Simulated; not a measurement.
**How Mg3Sb2 (P-3m1) expands on warming**

How much does Mg3Sb2 expand with temperature?

Calculated with an electronic-structure code; DFT LDA, scalar-relativistic, plane waves, PAW; PAW set soft_1.

Report form: the programs' logs are mostly left out.

The database entry behind the starting cell differs from later determinations by our own check (about 0.5 % long), so it need not match the best structure at ambient conditions.

## (1) Starting point

The structure is trigonal, space group P-3m1 (No. 164). The conventional cell has a = 4.582 Å, b = 4.582 Å, c = 7.244 Å, α = 90.00°, β = 90.00°, γ = 120.00°. Nearest to Mg lie 4 Sb at 2.82 to 2.86 Å. Nearest to Mg lie 6 Sb at 3.15 Å. Nearest to Sb lie 7 Mg at 2.82 to 3.15 Å. Farther neighbours are not listed.

## (2) A first coarse run

Before spending time, one coarse run tells the gap and the pressure of the starting cell.

Contents of input.yaml:

```yaml
crystal:
  lattice:
    - [4.582, 0.0, 0.0]
    - [-2.291, 3.9681284001, 0.0]
    - [0.0, 0.0, 7.244]
  atoms:
    - { symbol: Mg, position: [0.3333333333, 0.6666666667, 0.63] }
    - { symbol: Mg, position: [0.6666666667, 0.3333333333, 0.37] }
    - { symbol: Mg, position: [0.0, 0.0, 0.0] }
    - { symbol: Sb, position: [0.3333333333, 0.6666666667, 0.235] }
    - { symbol: Sb, position: [0.6666666667, 0.3333333333, 0.765] }
kpoints:
  mp_grid: { grid: [6, 6, 4] }
hamiltonian:
  xc: lda
  pseudopotentials: { kind: paw, paw: { folder: soft_1 }, xc_functional: pbe }
scf:
  occupations: { method: gaussian, width: 0.1 }
  lower_state_search: "off"
output:
  forces: true
  stress: true
  eigenvalues: true
```

Launch:

```
dft run input.yaml --threads 8 --pin off --max-ram 16384MiB --backend cpu --events-out ev --progress --plain --runs-dir out
```

Elapsed: 0.96 s, on 8 threads of Arm Neoverse V2, shared host; peak memory 0.45 GiB.

Numbers from this step:

* pressure: -1.963 GPa
* volume per atom: 26.34 Å³/atom
* gap on the k-mesh: 0.2634 eV

Force by atom:

```
atom  x (eV/Å)  y (eV/Å)  z (eV/Å)   size
 Mg1     0.000     0.000     0.150  0.150
 Mg2     0.000     0.000    -0.150  0.150
 Mg3     0.000     0.000     0.000  0.000
 Sb4     0.000     0.000    -0.344  0.344
 Sb5     0.000     0.000     0.344  0.344
```

The start is under -2.0 GPa at this level and looks like an insulator or semiconductor on this mesh.

## (3) Finding the static equilibrium

Phonons are second derivatives about a minimum, so cell and atoms are relaxed first, inside the symmetry of the start.

input.yaml, the sections that differ from step 2:

```yaml
kpoints:
  mp_grid: { grid: [9, 9, 6] }
scf:
  occupations: { method: gaussian, width: 0.01 }
  lower_state_search: "off"
output:
  forces: true
  stress: true
  eigenvalues: true
  write_density: true
  write_potential: true
  elf: true
  volumetric_format: npy
relax:
  adjacent_minimum: "off"
  f_tol: 0.005
  max_steps: 80
  cell: { stress_tol: 0.05 }
# crystal, hamiltonian: as in step 2
```

The job ended after 11 s (8 threads; peak memory 0.6 GiB; 86 s of CPU time).

Step by step:

| step | energy less that of the first step (eV) | largest force component (eV/Å) | pressure (GPa) | volume (Å³) |
| --- | --- | --- | --- | --- |
| 1 | 0.0000 | 0.3464 | -1.96 | 131.71 |
| 2 | -0.0625 | 0.2657 | 0.26 | 123.52 |
| 3 | -0.0751 | 0.0155 | -0.08 | 124.94 |
| 4 | -0.0752 | 0.0037 | -0.02 | 124.76 |
| 5* | -0.0747 | 0.0037 | -0.02 | 124.76 |

Relaxation steps marked * repeat the geometry before them on a plane-wave basis chosen anew for their cell, so energy and pressure can jump there.

The run keeps the 12 symmetry operations that it works with, so distortions that break them were not tested.

```csv
"conventional cell, symmetrised",before,after,change
a (Å),4.582,4.499,-1.8 %
b (Å),4.582,4.499,-1.8 %
c (Å),7.244,7.116,-1.8 %
volume (Å³/atom),26.34,24.95,-5.3 %
```

The atoms that moved most (Å, as changes of fractional coordinates times the final cell):

```
atom     dx     dy      dz  length
 Sb5  0.000  0.000   0.074   0.074
 Sb4  0.000  0.000  -0.074   0.074
 Mg1  0.000  0.000   0.015   0.015
 Mg2  0.000  0.000  -0.015   0.015
```

The relaxed structure:

```cif
data_structure
_symmetry_space_group_name_H-M 'P 1'
_symmetry_Int_Tables_number 1
_cell_length_a 4.4992
_cell_length_b 4.4992
_cell_length_c 7.1163
_cell_angle_alpha 90.000
_cell_angle_beta 90.000
_cell_angle_gamma 120.000
_cell_volume 124.76
loop_
_atom_site_label
_atom_site_type_symbol
_atom_site_fract_x
_atom_site_fract_y
_atom_site_fract_z
_atom_site_occupancy
Mg1 Mg 0.33333 0.66667 0.63215 1
Mg2 Mg 0.66667 0.33333 0.36785 1
Mg3 Mg 0.00000 0.00000 0.00000 1
Sb4 Sb 0.33333 0.66667 0.22454 1
Sb5 Sb 0.66667 0.33333 0.77546 1
```

Numbers from this step:

- pressure: -0.01656 GPa
- gap on the k-mesh: 0.1164 eV
- volume per atom: 24.95 Å³/atom

Electrostatic potential energy in the ac plane at fractional y = 0.333, with atoms of Mg and Sb within 0.2 Å of it. With pseudopotentials it is smooth inside the atoms' cores, unlike the true potential.

Values in eV, 22 rows by 14 columns, each cell a mean:
```
  9   8   7   8   8   9   9   9   7   6   7   8   9   9
  9   8   8   8   9   9   7   4  -3  -7  -5   2   7   9
  9   9   9   9   9   8   3  -9 -23 -27 -25 -14   1   7
  9  10  10  10   9   7  -4 -23 -31 -32 -32 -27  -9   5
  9  10  10  10   9   6  -8 -27 -32 -33 -32 -30 -14   4
  8   9   9   9   9   6  -6 -25 -32 -32 -32 -28 -11   4
  8   8   8   8   8   7   1 -14 -27 -30 -28 -18  -2   6
  8   8   7   7   8   8   6   0  -9 -14 -12  -2   5   8
  9   8   7   8   8   9   9   7   5   4   5   7   8   9
  9   8   8   8   9   9   9   8   7   6   6   8   9   9
  9   9   9   9   9   9   8   6   4   2   3   5   8   9
  9  10  10  10  10   8   6   0 -13 -23 -17  -2   4   8
  9  10  10  10  10   8   3 -11 -37 -41 -39 -19   1   7
  9  10  10  10   9   7   1 -20 -42 -42 -42 -31  -2   6
  9   9   9   9   9   7   3 -14 -39 -42 -41 -23   0   6
  8   8   7   7   8   8   5  -2 -18 -27 -23  -5   4   7
  8   7   6   6   7   8   7   5   2  -1   1   4   7   8
  8   7   6   6   8   9   9   8   7   6   7   8   9   9
  9   7   7   7   8   9  10  10  10   9   9  10  10  10
  9   8   7   8   9  10  10  11  11  11  11  11  10  10
  9   8   7   7   8  10  10  11  11  11  11  11  10  10
  8   7   7   7   8   9  10  10  10  10  10  10  10  10
```
Columns run along a (4.5 Å; values clipped at the 3rd and 97th percentile), rows up along c (7.1 Å). Atoms in or near the plane, at fractional coordinates: Mg at (0.67, 0.37), Sb at (0.67, 0.78).

ELF in the ac plane at fractional y = 0.333, with atoms of Mg and Sb within 0.2 Å of it. It is the smooth field of the valence electrons, not physical close to the nuclei.

Values, 22 rows by 14 columns, each cell a mean:
```
0.23 0.16 0.14 0.16 0.21 0.32 0.46 0.54 0.56 0.56 0.56 0.56 0.49 0.36
0.37 0.21 0.15 0.19 0.33 0.52 0.61 0.57 0.50 0.47 0.48 0.55 0.61 0.57
0.52 0.30 0.19 0.26 0.46 0.63 0.59 0.46 0.33 0.27 0.30 0.43 0.56 0.65
0.59 0.36 0.22 0.31 0.53 0.64 0.50 0.32 0.12 0.06 0.09 0.26 0.46 0.62
0.61 0.39 0.23 0.33 0.56 0.63 0.46 0.25 0.06 0.05 0.05 0.19 0.41 0.59
0.61 0.39 0.23 0.33 0.55 0.64 0.48 0.28 0.09 0.05 0.07 0.22 0.43 0.60
0.57 0.33 0.18 0.27 0.51 0.65 0.55 0.39 0.24 0.18 0.21 0.35 0.50 0.64
0.50 0.26 0.13 0.21 0.43 0.62 0.63 0.52 0.42 0.38 0.40 0.49 0.60 0.64
0.38 0.19 0.11 0.16 0.32 0.52 0.63 0.65 0.62 0.60 0.61 0.65 0.64 0.57
0.28 0.17 0.12 0.15 0.25 0.39 0.53 0.60 0.62 0.61 0.62 0.61 0.55 0.44
0.24 0.20 0.18 0.19 0.23 0.30 0.35 0.32 0.23 0.20 0.22 0.30 0.35 0.32
0.29 0.29 0.30 0.30 0.29 0.27 0.16 0.07 0.14 0.21 0.17 0.07 0.12 0.24
0.39 0.42 0.42 0.42 0.40 0.31 0.10 0.13 0.31 0.29 0.31 0.19 0.08 0.24
0.52 0.53 0.52 0.52 0.52 0.40 0.11 0.20 0.29 0.13 0.23 0.27 0.09 0.30
0.61 0.59 0.57 0.58 0.60 0.52 0.18 0.15 0.32 0.26 0.31 0.21 0.12 0.43
0.64 0.61 0.58 0.59 0.62 0.60 0.32 0.10 0.18 0.26 0.22 0.09 0.22 0.55
0.65 0.62 0.60 0.61 0.63 0.62 0.46 0.19 0.06 0.05 0.05 0.13 0.38 0.59
0.65 0.66 0.65 0.65 0.65 0.59 0.44 0.26 0.11 0.07 0.09 0.20 0.39 0.56
0.63 0.69 0.71 0.69 0.64 0.53 0.35 0.19 0.10 0.07 0.08 0.15 0.30 0.47
0.53 0.64 0.68 0.65 0.56 0.39 0.21 0.11 0.06 0.05 0.06 0.09 0.18 0.33
0.34 0.44 0.48 0.46 0.38 0.25 0.15 0.11 0.11 0.12 0.11 0.11 0.14 0.20
0.21 0.23 0.25 0.25 0.22 0.20 0.21 0.26 0.32 0.35 0.33 0.28 0.22 0.19
```
Columns run along a (4.5 Å), rows up along c (7.1 Å). Atoms in or near the plane, at fractional coordinates: Mg at (0.67, 0.37), Sb at (0.67, 0.78).

Valence density in the ac plane at fractional y = 0.333, with atoms of Mg and Sb within 0.2 Å of it. It is the smooth field of the valence electrons, not physical close to the nuclei.

Values in e/Å³, 22 rows by 14 columns, each cell a mean:
```
 0  0  0  0  0  0  0  0  0  0  0  0  0  0
 0  0  0  0  0  0  0  0  0  1  1  0  0  0
 0  0  0  0  0  0  0  1  2  2  2  1  0  0
 0  0  0  0  0  0  1  2  6  9  7  2  1  0
 0  0  0  0  0  0  1  2  9 14 11  4  1  0
 0  0  0  0  0  0  1  2  7 10  8  3  1  0
 0  0  0  0  0  0  0  1  2  4  3  1  0  0
 0  0  0  0  0  0  0  0  1  1  1  0  0  0
 0  0  0  0  0  0  0  0  0  0  0  0  0  0
 0  0  0  0  0  0  0  0  0  0  0  0  0  0
 0  0  0  0  0  0  0  0  0  0  0  0  0  0
 0  0  0  0  0  0  0  0  0  1  1  0  0  0
 0  0  0  0  0  0  0  0  5 11  7  1  0  0
 0  0  0  0  0  0  0  1 11 24 16  2  0  0
 0  0  0  0  0  0  0  1  6 14  9  1  0  0
 0  0  0  0  0  0  0  0  1  2  1  0  0  0
 0  0  0  0  0  0  0  0  0  0  0  0  0  0
 0  0  0  0  0  0  0  0  0  0  0  0  0  0
 0  0  0  0  0  0  0  0  0  0  0  0  0  0
 0  0  0  0  0  0  0  0  0  0  0  0  0  0
 0  0  0  0  0  0  0  0  0  0  0  0  0  0
 0  0  0  0  0  0  0  0  0  0  0  0  0  0
```
Columns run along a (4.5 Å), rows up along c (7.1 Å). Atoms in or near the plane, at fractional coordinates: Mg at (0.67, 0.37), Sb at (0.67, 0.78).

The relaxation ends with a largest force component of 0.0037 eV/Å and a pressure of -0.02 GPa.

## (4) Relaxing to small residual forces and stress

The relaxation is repeated with tighter thresholds on force and stress, since phonons are sensitive to what is left; a change of mesh or smearing in the input moves the cell too.

input.yaml, the sections that differ from step 3:

```yaml
crystal:
  lattice:
    - [4.4992304225, 0.0, 0.0]
    - [-2.2496152113, 3.8964478434, 0.0]
    - [0.0, 0.0, 7.1163183358]
  atoms:
    - { symbol: Mg, position: [0.3333333333, 0.6666666667, 0.6321459286] }
    - { symbol: Mg, position: [0.6666666667, 0.3333333333, 0.3678540714] }
    - { symbol: Mg, position: [0.0, 0.0, 0.0] }
    - { symbol: Sb, position: [0.3333333333, 0.6666666667, 0.2245403186] }
    - { symbol: Sb, position: [0.6666666667, 0.3333333333, 0.7754596814] }
kpoints:
  mp_grid: { grid: [10, 10, 6] }
output:
  forces: true
  stress: true
  eigenvalues: true
relax:
  adjacent_minimum: "off"
  f_tol: 0.001
  max_steps: 60
  cell: { stress_tol: 0.01 }
# hamiltonian, scf: as in step 3
```

Elapsed: 7.2 s, on 8 threads; peak memory 0.58 GiB.

Little changed from the start: no atom moved by 0.005 Å and no cell edge by 0.1 %.

This step gave:

```yaml
pressure: 0.004706 GPa
gap_on_the_k_mesh: 0.1153 eV
volume_per_atom: 24.94 Å³/atom
```

The residual pressure is 0.0047 GPa, small enough for phonons.

## (5) Relaxing at another setting

The functional, the potentials or the cutoff change, so the crystal is relaxed again at the new setting.

input.yaml, the sections that differ from step 4:

```yaml
crystal:
  lattice:
    - [4.4986178841, 0.0, 0.0]
    - [-2.2493089421, 3.8959173695, 0.0]
    - [0.0, 0.0, 7.115756609]
  atoms:
    - { symbol: Mg, position: [0.3333333333, 0.6666666667, 0.6322699665] }
    - { symbol: Mg, position: [0.6666666667, 0.3333333333, 0.3677300335] }
    - { symbol: Mg, position: [0.0, 0.0, 0.0] }
    - { symbol: Sb, position: [0.3333333333, 0.6666666667, 0.2246025596] }
    - { symbol: Sb, position: [0.6666666667, 0.3333333333, 0.7753974404] }
basis:
  ecutwfc: 320.0
# kpoints, hamiltonian, scf, output, relax: as in step 4
```

It took 5.7 s on 8 threads; peak memory 0.48 GiB; 42 s of CPU time.

Little changed from the start: no atom moved by 0.005 Å and no cell edge by 0.1 %.

Numbers from this step:

| Quantity | Value |
| --- | --- |
| pressure | 0.003601 GPa |
| gap on the k-mesh | 0.1152 eV |
| volume per atom | 24.95 Å³/atom |

The residual pressure is 0.0036 GPa, small enough for phonons.

## (6) Phonons on strained cells

Thermal expansion follows from how the free energy of the vibrations (and of the electrons in a metal) changes with strain, so the program makes strained cells, their phonons and a fit in one run.

input.yaml, the sections that differ from step 5:

```yaml
crystal:
  lattice:
    - [4.4992273775, 0.0, 0.0]
    - [-2.2496136888, 3.8964452063, 0.0]
    - [0.0, 0.0, 7.1167988899]
  atoms:
    - { symbol: Mg, position: [0.3333333333, 0.6666666667, 0.6323010898] }
    - { symbol: Mg, position: [0.6666666667, 0.3333333333, 0.3676989102] }
    - { symbol: Mg, position: [0.0, 0.0, 0.0] }
    - { symbol: Sb, position: [0.3333333333, 0.6666666667, 0.2246183904] }
    - { symbol: Sb, position: [0.6666666667, 0.3333333333, 0.7753816096] }
output:
  eigenvalues: true
phonons:
  method: dfpt
  qmesh: [2, 2, 1]
  temperatures: { t_max: 800.0, t_step: 50 }
  thermal_expansion: {}
# kpoints, hamiltonian, scf, basis: as in step 5
# relax: removed
```

Wall time 24 min (8 threads); peak memory 1.8 GiB.

Numbers from this step:

| Item | Value |
| --- | --- |
| pressure | 0.003540 GPa |
| volume expansion coefficient at 298 K | 59.01 1e-6/K |
| C_P at 298 K | 24.37 J/mol-atom/K |
| entropy at 298 K | 37.67 J/mol-atom/K |
| isothermal bulk modulus at 298 K | 42.43 GPa |
| Grüneisen parameter at 298 K | 1.617 |
| volume at 298 K | 25.41 Å³/atom |
| principal linear expansion coefficients at 298 K | 17.66, 17.66, 23.69 1e-6/K |

Strained cells of the study; zero-point energy where phonons were solved; the pressures are stresses at a fixed cutoff and can carry an offset from the finite basis. Expansion cells, by row:

```csv
cell,|a| (Å),|b| (Å),|c| (Å),V (Å³/atom),E - E_lowest (meV/atom),"pressure, compression positive (GPa)",gap (eV),zero-point energy (meV/atom)
1,4.499,4.499,7.117,24.95,0,-0.833,0.1152,-
2,4.535,4.535,7.174,25.56,2.148,-1.901,0.09122,-
3,4.464,4.464,7.06,24.36,2.29,0.339,0.1365,-
4,4.477,4.477,7.187,24.95,0.825,-0.796,0.2015,-
5,4.521,4.521,7.047,24.95,0.836,-0.872,0.02772,-
6,4.5,4.5,7.117,24.96,0.015,-0.852,0.1139,28.36
7,4.523,4.523,7.153,25.34,0.928,-1.534,0.09902,27.68
8,4.489,4.489,7.152,24.96,0.208,-0.834,0.157,28.38
9,4.544,4.544,7.211,25.78,3.934,-2.256,0.1,26.9
10,4.565,4.565,7.258,26.2,8.571,-2.881,0.09171,26.16
11,4.587,4.587,7.306,26.63,14.97,-3.462,0.08333,25.43
12,4.557,4.557,7.18,25.82,4.402,-2.337,0.05878,26.8
13,4.574,4.574,7.337,26.59,14.58,-3.384,0.1222,25.52
14,4.455,4.455,7.046,24.23,3.401,0.636,0.141,-
15,4.478,4.478,7.082,24.59,0.932,-0.137,0.1271,-
16,4.62,4.62,7.376,27.27,27.27,-4.232,0.0677,-
17,4.517,4.517,7.273,25.7,4.077,-2.081,0.1838,-
18,4.57,4.57,7.149,25.86,5.25,-2.415,0.01824,-
```

Quasi-harmonic; a, b, c are the run's own cell vectors. Expansion, by row:

| T (K) | a (Å) | b (Å) | c (Å) | alpha (deg) | beta (deg) | gamma (deg) | cell volume (Å³/cell) | alpha_a (1e-6/K) | alpha_b (1e-6/K) | alpha_c (1e-6/K) | alpha_V (1e-6/K) | C_P (J/mol-atom/K) | C_V (J/mol-atom/K) | S (J/mol-atom/K) | B_T (GPa) | B_S (GPa) | Grueneisen | extrapolation | fit error (1e-6/K) |
| --- | --- | --- | --- | --- | --- | --- | --- | --- | --- | --- | --- | --- | --- | --- | --- | --- | --- | --- | --- |
| 0 | 4.509 | 4.509 | 7.13 | 90 | 90 | 120 | 125.5 | 0 | 0 | 0 | 0 | 0 | 0 | 0 | 46.62 | 46.62 | - | 0 | 0 |
| 50 | 4.509 | 4.509 | 7.132 | 90 | 90 | 120 | 125.6 | 3.82 | 3.82 | 9.35 | 17 | 8.96 | 8.95 | 5.317 | 46.45 | 46.5 | 1.335 | 0 | 0.49 |
| 100 | 4.511 | 4.511 | 7.136 | 90 | 90 | 120 | 125.8 | 10.24 | 10.24 | 16.93 | 37.4 | 16.98 | 16.88 | 14.29 | 45.84 | 46.1 | 1.538 | 0 | 0.65 |
| 150 | 4.514 | 4.514 | 7.143 | 90 | 90 | 120 | 126 | 13.62 | 13.62 | 19.98 | 47.22 | 20.79 | 20.56 | 22 | 45.07 | 45.58 | 1.571 | 0 | 0.7 |
| 200 | 4.517 | 4.517 | 7.151 | 90 | 90 | 120 | 126.3 | 15.48 | 15.48 | 21.6 | 52.56 | 22.66 | 22.28 | 28.26 | 44.24 | 44.97 | 1.588 | 0 | 0.74 |
| 250 | 4.521 | 4.521 | 7.159 | 90 | 90 | 120 | 126.7 | 16.72 | 16.72 | 22.75 | 56.18 | 23.71 | 23.19 | 33.44 | 43.34 | 44.32 | 1.602 | 0 | 0.8 |
| 298.1 | 4.524 | 4.524 | 7.167 | 90 | 90 | 120 | 127 | 17.66 | 17.66 | 23.69 | 59.01 | 24.37 | 23.7 | 37.67 | 42.43 | 43.64 | 1.617 | 0 | 0.9 |
| 300 | 4.524 | 4.524 | 7.167 | 90 | 90 | 120 | 127.1 | 17.7 | 17.7 | 23.72 | 59.11 | 24.39 | 23.71 | 37.83 | 42.39 | 43.61 | 1.617 | 0 | 0.9 |
| 350 | 4.529 | 4.529 | 7.176 | 90 | 90 | 120 | 127.4 | 18.57 | 18.57 | 24.67 | 61.81 | 24.89 | 24.04 | 41.62 | 41.39 | 42.86 | 1.634 | 0 | 0.99 |
| 400 | 4.533 | 4.533 | 7.185 | 90 | 90 | 120 | 127.8 | 19.42 | 19.42 | 25.65 | 64.49 | 25.29 | 24.26 | 44.98 | 40.34 | 42.05 | 1.651 | 0 | 1.08 |
| 450 | 4.537 | 4.537 | 7.194 | 90 | 90 | 120 | 128.3 | 20.28 | 20.28 | 26.73 | 67.29 | 25.65 | 24.41 | 47.98 | 39.22 | 41.2 | 1.67 | 0 | 1.15 |
| 500 | 4.542 | 4.542 | 7.204 | 90 | 90 | 120 | 128.7 | 21.19 | 21.19 | 27.93 | 70.32 | 25.99 | 24.53 | 50.7 | 38.04 | 40.3 | 1.691 | 0 | 1.21 |
| 550 | 4.547 | 4.547 | 7.214 | 90 | 90 | 120 | 129.2 | 22.18 | 22.18 | 29.32 | 73.67 | 26.33 | 24.62 | 53.19 | 36.8 | 39.35 | 1.713 | 0 | 1.33 |
| 600 | 4.552 | 4.552 | 7.225 | 90 | 90 | 120 | 129.7 | 23.26 | 23.26 | 30.94 | 77.45 | 26.68 | 24.69 | 55.49 | 35.47 | 38.34 | 1.738 | 0 | 1.58 |
| 650 | 4.558 | 4.558 | 7.237 | 90 | 90 | 120 | 130.2 | 24.47 | 24.47 | 32.84 | 81.78 | 27.07 | 24.75 | 57.65 | 34.07 | 37.27 | 1.765 | 0 | 1.99 |
| 700 | 4.563 | 4.563 | 7.249 | 90 | 90 | 120 | 130.7 | 25.84 | 25.84 | 35.14 | 86.82 | 27.51 | 24.8 | 59.67 | 32.57 | 36.13 | 1.795 | 0 | 2.53 |
| 750 | 4.569 | 4.569 | 7.262 | 90 | 90 | 120 | 131.3 | 27.42 | 27.42 | 37.93 | 92.78 | 28.01 | 24.85 | 61.58 | 30.97 | 34.91 | 1.829 | 0 | 3.33 |
| 800 | 4.576 | 4.576 | 7.276 | 90 | 90 | 120 | 131.9 | 29.29 | 29.29 | 41.4 | 99.97 | 28.61 | 24.89 | 63.41 | 29.25 | 33.62 | 1.867 | 0 | 5.97 |

Table of expansion coefficient by temperature; values in 1e-6/K:

```
temperature (K)  volume  principal 1  principal 3
              0       0            0            0
             50      17         3.82         9.35
            100    37.4         10.2         16.9
            150    47.2         13.6         20.0
            200    52.6         15.5         21.6
            250    56.2         16.7         22.8
            298    59.0         17.7         23.7
            300    59.1         17.7         23.7
            350    61.8         18.6         24.7
            400    64.5         19.4         25.6
            450    67.3         20.3         26.7
            500    70.3         21.2         27.9
            550    73.7         22.2         29.3
            600    77.5         23.3         30.9
            650    81.8         24.5         32.8
            700    86.8         25.8         35.1
            750    92.8         27.4         37.9
            800   100.0         29.3         41.4
```

At 298 K the volume expansion is 59.0 × 10⁻⁶/K and B_T is 42.4 GPa.

## (7) What came out

| Item | Value |
| --- | --- |
| settings of these figures | LDA, 320 eV, k 10×10×6, q 2×2×1 |
| volume expansion coefficient at 298 K | 59.01 1e-6/K |
| C_P at 298 K | 24.37 J/mol-atom/K |
| entropy at 298 K | 37.67 J/mol-atom/K |
| isothermal bulk modulus at 298 K | 42.43 GPa |
| Grüneisen parameter at 298 K | 1.617 |
| volume at 298 K | 25.41 Å³/atom |
| principal linear expansion coefficients at 298 K | 17.66, 17.66, 23.69 1e-6/K |

In words: Near room temperature Mg3Sb2 expands by 59.0 × 10⁻⁶/K in volume by LDA, with C_P = 24.4 J/(mol K) per mole of atoms and B_T = 42.4 GPa. At some temperatures (first at 750 K) the program's own estimate of the fit error is large against the linear coefficients, so those rows are unreliable. Between 298.15 and 800 K the bulk modulus falls by 31 % and the Grüneisen parameter grows; in this range the quasi-harmonic approximation, which lacks anharmonicity at fixed volume, tends to overshoot. C_P at room temperature is 98 % of the classical 3R an atom; C_V is 95 %, and the rest is expansion work. The log notes that a few bands missed the eigensolver's threshold in the phonon runs. The cutoff of this run lies below the one recommended for its potentials. The program warned that the phonons of some cells were interpolated without the dipole term. The PAW files were made for PBE and are used here under another functional, for which the program regenerates the frozen cores.

[Logs are printed without paths, hosts, clocks, repeated set-up lines and the standing remarks that a program may print on its own settings, such as how far it seeks lower states.]

[Hosts, paths, dates, database ids (printed as entryN), source tags and the programs' standing remarks are cut or masked in the printed files.]

[A step with changed settings may run another functional than the one named; its input shows which.]

[Pressures of single members of a volume series are the stress at the run's cutoff; with an incomplete basis they can lie off −dE/dV of the same runs, and they are not shown converged.]
